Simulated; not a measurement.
## Sb_O in BaZrO3 (I4/mcm): charge-transition levels and formation energies

Charge states of Sb_O in BaZrO3 (I4/mcm), set against the band edges. Model: a cell of 80 host atoms with 1 O taken out and 1 Sb put in.

Main program and level: unnamed code; place-levels on PBEsol runs: charge-transition levels and formation energies with image-charge correction and potential alignment at the atomic sites.

## (1) The starting structure

The cell holds 80 atoms: 16 Ba, 16 Zr, 47 O and 1 Sb. Cell: a = 11.823 Å, b = 11.823 Å, c = 11.823 Å, α = 120.2°, β = 120.2°, γ = 89.7°. It derives from BaZrO3 (space group I4/mcm). Nearest the centre at fractional (0.613, 0.363, 0.476): Sb47 at 0.00 Å, Zr73 at 2.09 Å, Zr54 at 2.09 Å, Ba42 at 2.82 Å, Ba1 at 2.82 Å, O50 at 2.96 Å, O9 at 2.96 Å, O59 at 2.96 Å.

The host's dielectric constants go in as inputs: (4.93, 4.93, 4.98) for the electrons alone, (57.05, 57.05, 52.85) with the ions, computed on the host (DFPT, PBEsol).

The cell's shortest repeat is 11.8 Å.

## (2) Charge states

A transition level is the Fermi level at which two charge states cost the same, so each charge needs its own total energy, at its own relaxed structure.

Random displacements of about 0.03 Å break the site symmetry at the start, so that the relaxation can reach a distorted minimum if there is one. Forces are taken at the zone centre alone. The cell holds 1 electron more than the neutral one, with a uniform background that keeps it neutral on the whole.

One of the inputs; charge, spin and start change from state to state.

Contents of qm1.relax/input.yaml:

```yaml
crystal:
  lattice:
    - [-5.89717397, 5.89717397, 8.38024882]
    - [5.89717397, -5.89717397, 8.38024882]
    - [5.89717397, 5.89717397, -8.38024882]
  atoms:
    - { symbol: Ba, position: [0.375, 0.125, 0.25] }
    - { symbol: Ba, position: [0.125, 0.375, 0.25] }
[... 5 atom lines left out ...]
    - { symbol: O, position: [0.38697187, 0.13697187, 0.02394375] }
    - { symbol: O, position: [0.36302813, 0.38697187, 0.25] }
[... 5 atom lines left out ...]
    - { symbol: O, position: [0.375, 0.375, 0.5] }
[... 2 atom lines left out ...]
    - { symbol: O, position: [0.38697187, 0.13697187, 0.52394375] }
[... 19 atom lines left out ...]
    - { symbol: O, position: [0.38697187, 0.63697187, 0.52394375] }
[... 3 atom lines left out ...]
    - { symbol: Ba, position: [0.625, 0.375, 0.25] }
[... 4 atom lines left out ...]
    - { symbol: Sb, position: [0.61302813, 0.36302813, 0.47605625] }
[... 2 atom lines left out ...]
    - { symbol: O, position: [0.63697187, 0.11302813, 0.25] }
[... 1 atom line left out ...]
    - { symbol: Ba, position: [0.625, 0.375, 0.75] }
[... 1 atom line left out ...]
    - { symbol: Zr, position: [0.75, 0.25, 0.5] }
    - { symbol: O, position: [0.875, 0.375, 0.5] }
    - { symbol: O, position: [0.625, 0.125, 0.5] }
[... 1 atom line left out ...]
    - { symbol: O, position: [0.88697187, 0.13697187, 0.52394375] }
    - { symbol: O, position: [0.86302813, 0.38697187, 0.75] }
[... 11 atom lines left out ...]
    - { symbol: Ba, position: [0.875, 0.625, 0.75] }
[... 1 atom line left out ...]
    - { symbol: Zr, position: [0.5, 0.5, 0.5] }
[... 2 atom lines left out ...]
    - { symbol: O, position: [0.625, 0.625, 0.5] }
[... 1 atom line left out ...]
    - { symbol: O, position: [0.88697187, 0.63697187, 0.52394375] }
[... 1 atom line left out ...]
    - { symbol: O, position: [0.63697187, 0.61302813, 0.75] }
  host:
    repeats: [2, 2, 2]
    atoms:
      - { symbol: Ba, position: [0.75, 0.25, 0.5] }
      - { symbol: Ba, position: [0.25, 0.75, 0.5] }
      # ... 8 more atoms of the perfect host
total_charge: -1
basis:
  ecutwfc: 420
  xc_grid: 2
hamiltonian:
  xc: pbesol
kpoints:
  mp_grid: { grid: [1, 1, 1] }
scf:
  occupations: { method: fixed }
  max_iter: 100
output:
  forces: true
  charged_corrections:
    epsilon: [4.93, 4.93, 4.98]
    static_epsilon: [57.05, 57.05, 52.85]
    defect_position: [0.619684, 0.369684, 0.489367]
relax:
  f_tol: 0.02
  max_steps: 80
  random_displacement: { amplitude: 0.03, seed: 7381 }
checkpoint:
  write: "../qm1.relax.run"
  compress: false
  write_wavefunctions: true
  write_every: 100000
```

Run with:

```sh
> dft run input.yaml --threads 4 --pin off --max-ram 6594MiB --backend cpu --events-out ev --progress --plain --runs-dir out
```

The run of this state that the levels use, under PBEsol:

Contents of qm1.point/input.yaml:

```yaml
crystal:
  checkpoint: "../qm1.relax.run"
  host: checkpoint
total_charge: -1
basis:
  ecutwfc: 420
  xc_grid: 2
hamiltonian:
  xc: pbesol
kpoints:
  mp_grid: { grid: [1, 1, 1] }
scf:
  occupations: { method: fixed }
  max_iter: 100
output:
  forces: true
  eigenvalues: true
  charged_corrections:
    epsilon: [4.93, 4.93, 4.98]
    static_epsilon: [57.05, 57.05, 52.85]
    defect_position: [0.619684, 0.369684, 0.489367]
  eigenstates: { localisation: true }
  populations: true
  band_densities: [{ bands: [v1, v1] }, { bands: [c1, c1] }]
  write_density: true
  write_potential: true
  volumetric_format: npy
checkpoint:
  read: "../qm1.relax.run"
  write: "../qm1.point.run"
  compress: false
  write_wavefunctions: false
  write_every: 100000
```

Relaxations under PBEsol at the zone centre alone; times on 4 threads of Arm Neoverse V2, shared host:

| charge | moment (μB) | occupations | outcome | steps | largest displacement against the far atoms (Å) | time |
| --- | --- | --- | --- | --- | --- | --- |
| −1 | 0 | fixed | converged | 11 | 0.52 | 96 s |
| 0 | 1 | fixed | converged | 11 | 0.56 | 3.3 min |

Single points under PBEsol at the zone centre alone; times on 4 threads of Arm Neoverse V2, shared host:

| charge | moment (μB) | occupations | outcome | time |
| --- | --- | --- | --- | --- |
| −1 | 0 | fixed | converged | 9.6 s |
| 0 | 1 | fixed | converged | 28 s |

Distances (Å) from Sb47 to the nearest atoms after relaxation with PBEsol:

| charge | moment (μB) | 1. | 2. | 3. | 4. | 5. | 6. |
| --- | --- | --- | --- | --- | --- | --- | --- |
| −1 | 0 | Zr 2.55 | Zr 2.55 | Ba 3.04 | Ba 3.04 | O 3.20 | O 3.20 |
| 0 | 1 | Zr 2.59 | Zr 2.59 | O 3.07 | O 3.08 | Ba 3.08 | Ba 3.08 |

## (3) place-levels, PBEsol

A charged cell interacts with its images and the background, and its potential has another zero than the host's. place-levels removes the first by a point-charge model, screened by the static dielectric constant since the ions have relaxed around the charge, and the second by comparing potentials at atoms far from the defect.

The host is a run of the defect-free crystal in the same cutoffs, grids and k-points, so that basis and sampling errors cancel in part in the differences. The host is run in a cell of 10 atoms on a matching mesh. Its band edges are searched through the zone by a band path, so the gap is smaller than, or equal to, that on the mesh. Chemical potentials are energies per atom of O (O2 molecule) and Sb (A7 rhombohedral), run with the same functional and cutoff.

Contents of levels.point.yaml:

```yaml
host:
  run: host.point.run
states: [qm1.point.run, q0_M1.point.run]
geometry_from:
  qm1.point.run: qm1.relax.run
  q0_M1.point.run: q0_M1.relax.run
  host.point.run: host.relax.run
chemical_potentials:
  O:
    energy: -558.282649
    dataset: "<sha256 of the dataset>"
  Sb:
    energy: -6408.086395
    dataset: "<sha256 of the dataset>"
```

Run with:

```sh
> dft place-levels levels.point.yaml -- --threads 4 --pin off --max-ram 6594MiB
```

Numbers of over 12 decimals in the logs are rounded to 6 here.

Output:

```text
(0/-1) 2.435 eV above the valence edge, 0.816 eV under the conduction edge
formation energy of charge 0: +10.751 eV with the Fermi level at the valence edge
formation energy of charge -1: +13.185 eV with the Fermi level at the valence edge
  edges by pbesol, gap 3.251 eV; the host is sampled to repeats of 11.79 Å
  the defect's cells are sampled to repeats of 11.79 Å, like sampling
  charge 0: +0.000 eV for its dipole among its images, +0.000 omitted
  charge -1: -192752.9658 eV with its correction of -0.162 eV, at epsilon [57.05, 57.05, 52.85], aligned at sites: +0.1979 eV, mean over 27 atomic sites at or beyond 5.90 Å from the host's site at [0.6099, 0.3599, 0.4698] by the defect at [0.6197, 0.3697, [...]
  of states[1] (q0_M1.point.run): its only k-point is the zone centre, where a defect's energies can be off by tenths of an eV or more: see "From the zone centre to a mesh" in the quickstart; [...]
  of states[0] (qm1.point.run): how wide its charge is, is not read beside other atoms or cores, and a band state would take no correction. [...]
```

Wall time 0.13 s (4 threads of Arm Neoverse V2, shared host).

Under PBEsol the gap is 3.25 eV, (0/−1) 2.43 eV.

Levels between the charges placed, in eV above the valence top:

|  | gap (eV) | (0/−1) |
| --- | --- | --- |
| PBEsol | 3.25 | 2.43 |

Corrections by state:

| charge | moment (μB) | image terms and alignment (eV) | band filling (eV) | ε used | over the lowest of its charge, as the program ranks them, band filling apart (eV) |
| --- | --- | --- | --- | --- | --- |
| 0 | 1.0 | 0.000 | - | - | 0.000 |
| −1 | 0.0 | -0.162 | - | principal values (52.85, 57.05, 57.05) | 0.000 |

From the program's caveats on the states, each cut to its opening words:

- charge 0 (1 μB), −1: its only k-point is the zone centre, where a defect's energies can be off by tenths of an eV or more
- charge 0 (1 μB): its alignment with the host at atomic sites is doubtful: the mean over the far sites moves by +0.0504 eV from their farther parts to their nearer, more than [...]
- charge 0 (1 μB): its displacements don't fall off away from the defect: farther atoms stand 0.085 Å off the host's places
- charge 0 (1 μB): flagged: stability check not made
- charge −1: how wide its charge is, is not read beside other atoms or cores, and a band state would take no correction
- charge −1: the far atoms show a dipole or second moment of the defect's charge, for which the correction takes or leaves out 2.307 eV: further moments aren't read, and [...]
- charge −1: its displacements don't fall off away from the defect: farther atoms stand 0.092 Å off the host's places

Chemical potentials of the elements' reference phases, run alike. Formation energy by charge state (elemental references; gap 3.25 eV):

| charge | at valence top (eV) | at conduction bottom (eV) | correction included (eV) |
| --- | --- | --- | --- |
| 0 | 10.75 | 10.75 | 0.00 |
| −1 | 13.19 | 9.93 | -0.16 |

(Fermi level (eV), lowest formation energy (eV)): (0.00, 10.75), (0.30, 10.75), (0.59, 10.75), (0.89, 10.75), (1.18, 10.75), (1.48, 10.75), (1.77, 10.75), (2.07, 10.75), (2.36, 10.75), (2.66, 10.53), (2.96, 10.23), (3.25, 9.93)

## (4) Levels against the band edges, r2SCAN

r2SCAN on the same structure is run to see how far the result rests on the functional, though not on the errors that semilocal functionals share.

Contents of qm1.r2scan/input.yaml:

```yaml
crystal:
  checkpoint: "../qm1.relax.run"
  host: checkpoint
total_charge: -1
basis:
  ecutwfc: 500
  xc_grid: 2
hamiltonian:
  xc: r2scan
kpoints:
  mp_grid: { grid: [1, 1, 1] }
scf:
  occupations: { method: fermi_dirac, width: 0.01 }
  max_iter: 100
output:
  forces: true
  eigenvalues: true
  charged_corrections:
    epsilon: [4.93, 4.93, 4.98]
    static_epsilon: [57.05, 57.05, 52.85]
    defect_position: [0.619684, 0.369684, 0.489367]
checkpoint:
  write: "../qm1.r2scan.run"
  compress: false
  write_wavefunctions: false
  write_every: 100000
```

It took 29 s on 4 threads; peak memory 2.5 GiB.

Contents of levels.r2scan.yaml:

```yaml
host:
  run: host.r2scan.run
states: [qm1.r2scan.run, q0_M1.r2scan.run]
geometry_from:
  qm1.r2scan.run: qm1.relax.run
  q0_M1.r2scan.run: q0_M1.relax.run
  host.r2scan.run: host.relax.run
chemical_potentials:
  O:
    energy: -565.983079
    dataset: "<sha256 of the dataset>"
  Sb:
    energy: -6499.126776
    dataset: "<sha256 of the dataset>"
```

Run with:

```sh
> dft place-levels levels.r2scan.yaml -- --threads 4 --pin off --max-ram 6594MiB
```

Output:

```text
(0/-1) 2.804 eV above the valence edge, 1.043 eV under the conduction edge
formation energy of charge 0: +11.976 eV with the Fermi level at the valence edge
formation energy of charge -1: +14.780 eV with the Fermi level at the valence edge
  edges by r2scan, gap 3.848 eV; the host is sampled to repeats of 11.79 Å
[... the lines on each state left out ...]
```

It took 0.13 s on 4 threads.

Under r2SCAN the gap is 3.85 eV, (0/−1) 2.80 eV; the stage before (PBEsol) gave a gap of 3.25 eV and levels within 0.37 eV of these.

## (5) A changed set-up

In this try the input is made faulty on purpose, to show what that does.

Another version of the file is tried.

levels.try0.yaml is levels.point.yaml with these lines changed:

```diff
-  run: host.point.run
+  run: qm1.point.run
```

Run with:

```sh
> dft place-levels levels.try0.yaml -- --threads 4 --pin off --max-ram 6594MiB
```

Output:

```text
Error: geometry_from (host.point.run): no state or end of a change is of that run, nor, for geometry_from, the host
```

Wall time 0.01 s (4 threads of Arm Neoverse V2, shared host).

The change: a defect cell named as host.

No levels were formed: the file was rejected.

## (6) Cost and result

Levels between neighbouring charges, in eV above each run's own valence top:

|  | gap (eV) | (0/−1) | CPU time a state at this stage (restarts are quicker than cold starts) |
| --- | --- | --- | --- |
| PBEsol, zone centre alone | 3.25 | 2.43 | 71 s |
| r2SCAN on PBEsol structures, zone centre alone | 3.85 | 2.80 | 3.8 min |

## (7) Results

```json
{"gap of the host": "3.25 eV (PBEsol)", "level (0/minus 1)": "2.43 eV above the valence top", "lowest of the charges placed, just above the valence top (0.02 eV)": "0", "lowest of the charges placed, just below the conduction bottom (0.02 eV)": "−1", "lowest formation energy at mid-gap of the charges run, elemental references": "10.75 eV"}
```

In words: Of the charges placed (−1 and 0), the lowest changes at 2.43 eV (0/−1) above the valence top, in a gap of 3.25 eV. Charges above 0 and below −1 were not placed, so these runs say nothing of levels that involve them. States placed: 0 at 1 μB; −1 at 0 μB. Other spin states or structures, where not listed, weren't placed. Sb is taken at its element; compounds, which aren't counted here, bound the chemical potentials and would shift these formation energies. At these k-points the host's energy lies 0.024 eV an atom over its dense-mesh value, so formation energies, which change the electron count of bands, can be off by tenths of an eV. Charge −1 ran without spin polarisation alone, with filled and empty levels under 1 eV apart; a triplet, if lower, would move its levels. The program doubts the alignment of potentials for at least one state, a sign that the cell is small. Keep in mind: sampling at the zone centre alone can move energies of charged and open-shell states by tenths of an eV or more in cells of this size; the static dielectric constant is over ten times the electronic one, which points to a soft mode and may be far too large; PBEsol makes the gap too small and tends to spread out bound carriers; where a gas molecule sets a chemical potential or the host's formation energy, its binding is uncorrected; spin–orbit coupling, which can matter with heavy atoms, is left out.

[Logs are printed without paths, hosts, clocks, repeated set-up lines and the standing remarks that a program may print on its own settings, such as how far it seeks lower states.]

[Hosts, paths, dates, database ids (printed as entryN), source tags and the programs' standing remarks are cut or masked in the printed files.]

[Where a table of states has a column of steps, it counts the stored structures, which are thinned; the runs took as many ionic steps or more.]

[A defect's name tells the site on which it was built; relaxed atoms can leave that site.]

[For some hosts the program warned that the k-mesh of the response run may be too coarse for force constants and the static dielectric constant; such warnings are not shown here.]
